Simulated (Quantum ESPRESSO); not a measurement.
LaS, space group Fm-3m: vibrational modes at Γ.

Computed with Quantum ESPRESSO 7.5: DFT LDA, scalar-relativistic, plane waves, GBRV ultrasoft pseudopotentials. Run with cutoff 40 Ry, 12×12×12 k-mesh, Marzari-Vanderbilt occupations, smearing width 0.02 Ry, acoustic sum rule “simple”.

Unit eigenvectors of the mass-weighted matrix after the sum rule; no LO-TO term. The modes at Γ (shares of kinetic energy by element, %):

```
mode  frequency (cm⁻¹)  symmetry  La %  S %
   1               0.0  acoustic    81   19
   2               0.0  acoustic    81   19
   3               0.0  acoustic    81   19
   4             275.9       T1u    19   81
   5             275.9       T1u    19   81
   6             275.9       T1u    19   81
```

Displacements in mode 5 (275.9 cm⁻¹), the largest set to 1:
```
La1 -0.13 -0.23  0.00
S2   0.58  1.00  0.00
```

What are the main numbers here, and why do they look so?

2 atoms give 6 modes, of which three are translations at zero and 3 are optical. In the optical mode the centre of mass rests, so S takes the share M(La)/(M(S) + M(La)) = 81 % of the kinetic energy. The highest mode in this list at Γ, 275.9 cm⁻¹, is mostly motion of S (81 % of the kinetic energy).

Measured cost of this study's runs, whether or not they are used above (LDA, LaS, 2 atoms, k-mesh 12×12×12, cutoff 40 Ry), on shared hosts:

| program | run | q-mesh | hardware | wall time |
| --- | --- | --- | --- | --- |
| Quantum ESPRESSO's pw.x | SCF | – | 4 MPI ranks of Arm Neoverse N1 | 25 s |
| Quantum ESPRESSO's ph.x | phonons by linear response | 2×2×2 | 4 MPI ranks of Arm Neoverse N1 | 16 min |
| Quantum ESPRESSO's dynmat.x | zone-centre modes, IR and Raman | – | 1 thread of Arm Neoverse N1 | 0.48 s |

Each time is that of one step. Some steps read the files of earlier runs, which need not all be listed here.

[Host names and launcher messages were left out of these logs when they were recorded.]

[Logs are printed without paths, hosts, clocks, repeated set-up lines and the standing remarks that a program may print on its own settings, such as how far it seeks lower states.]

[Hosts, paths, dates, database ids (printed as entryN), source tags and the programs' standing remarks are cut or masked in the printed files.]
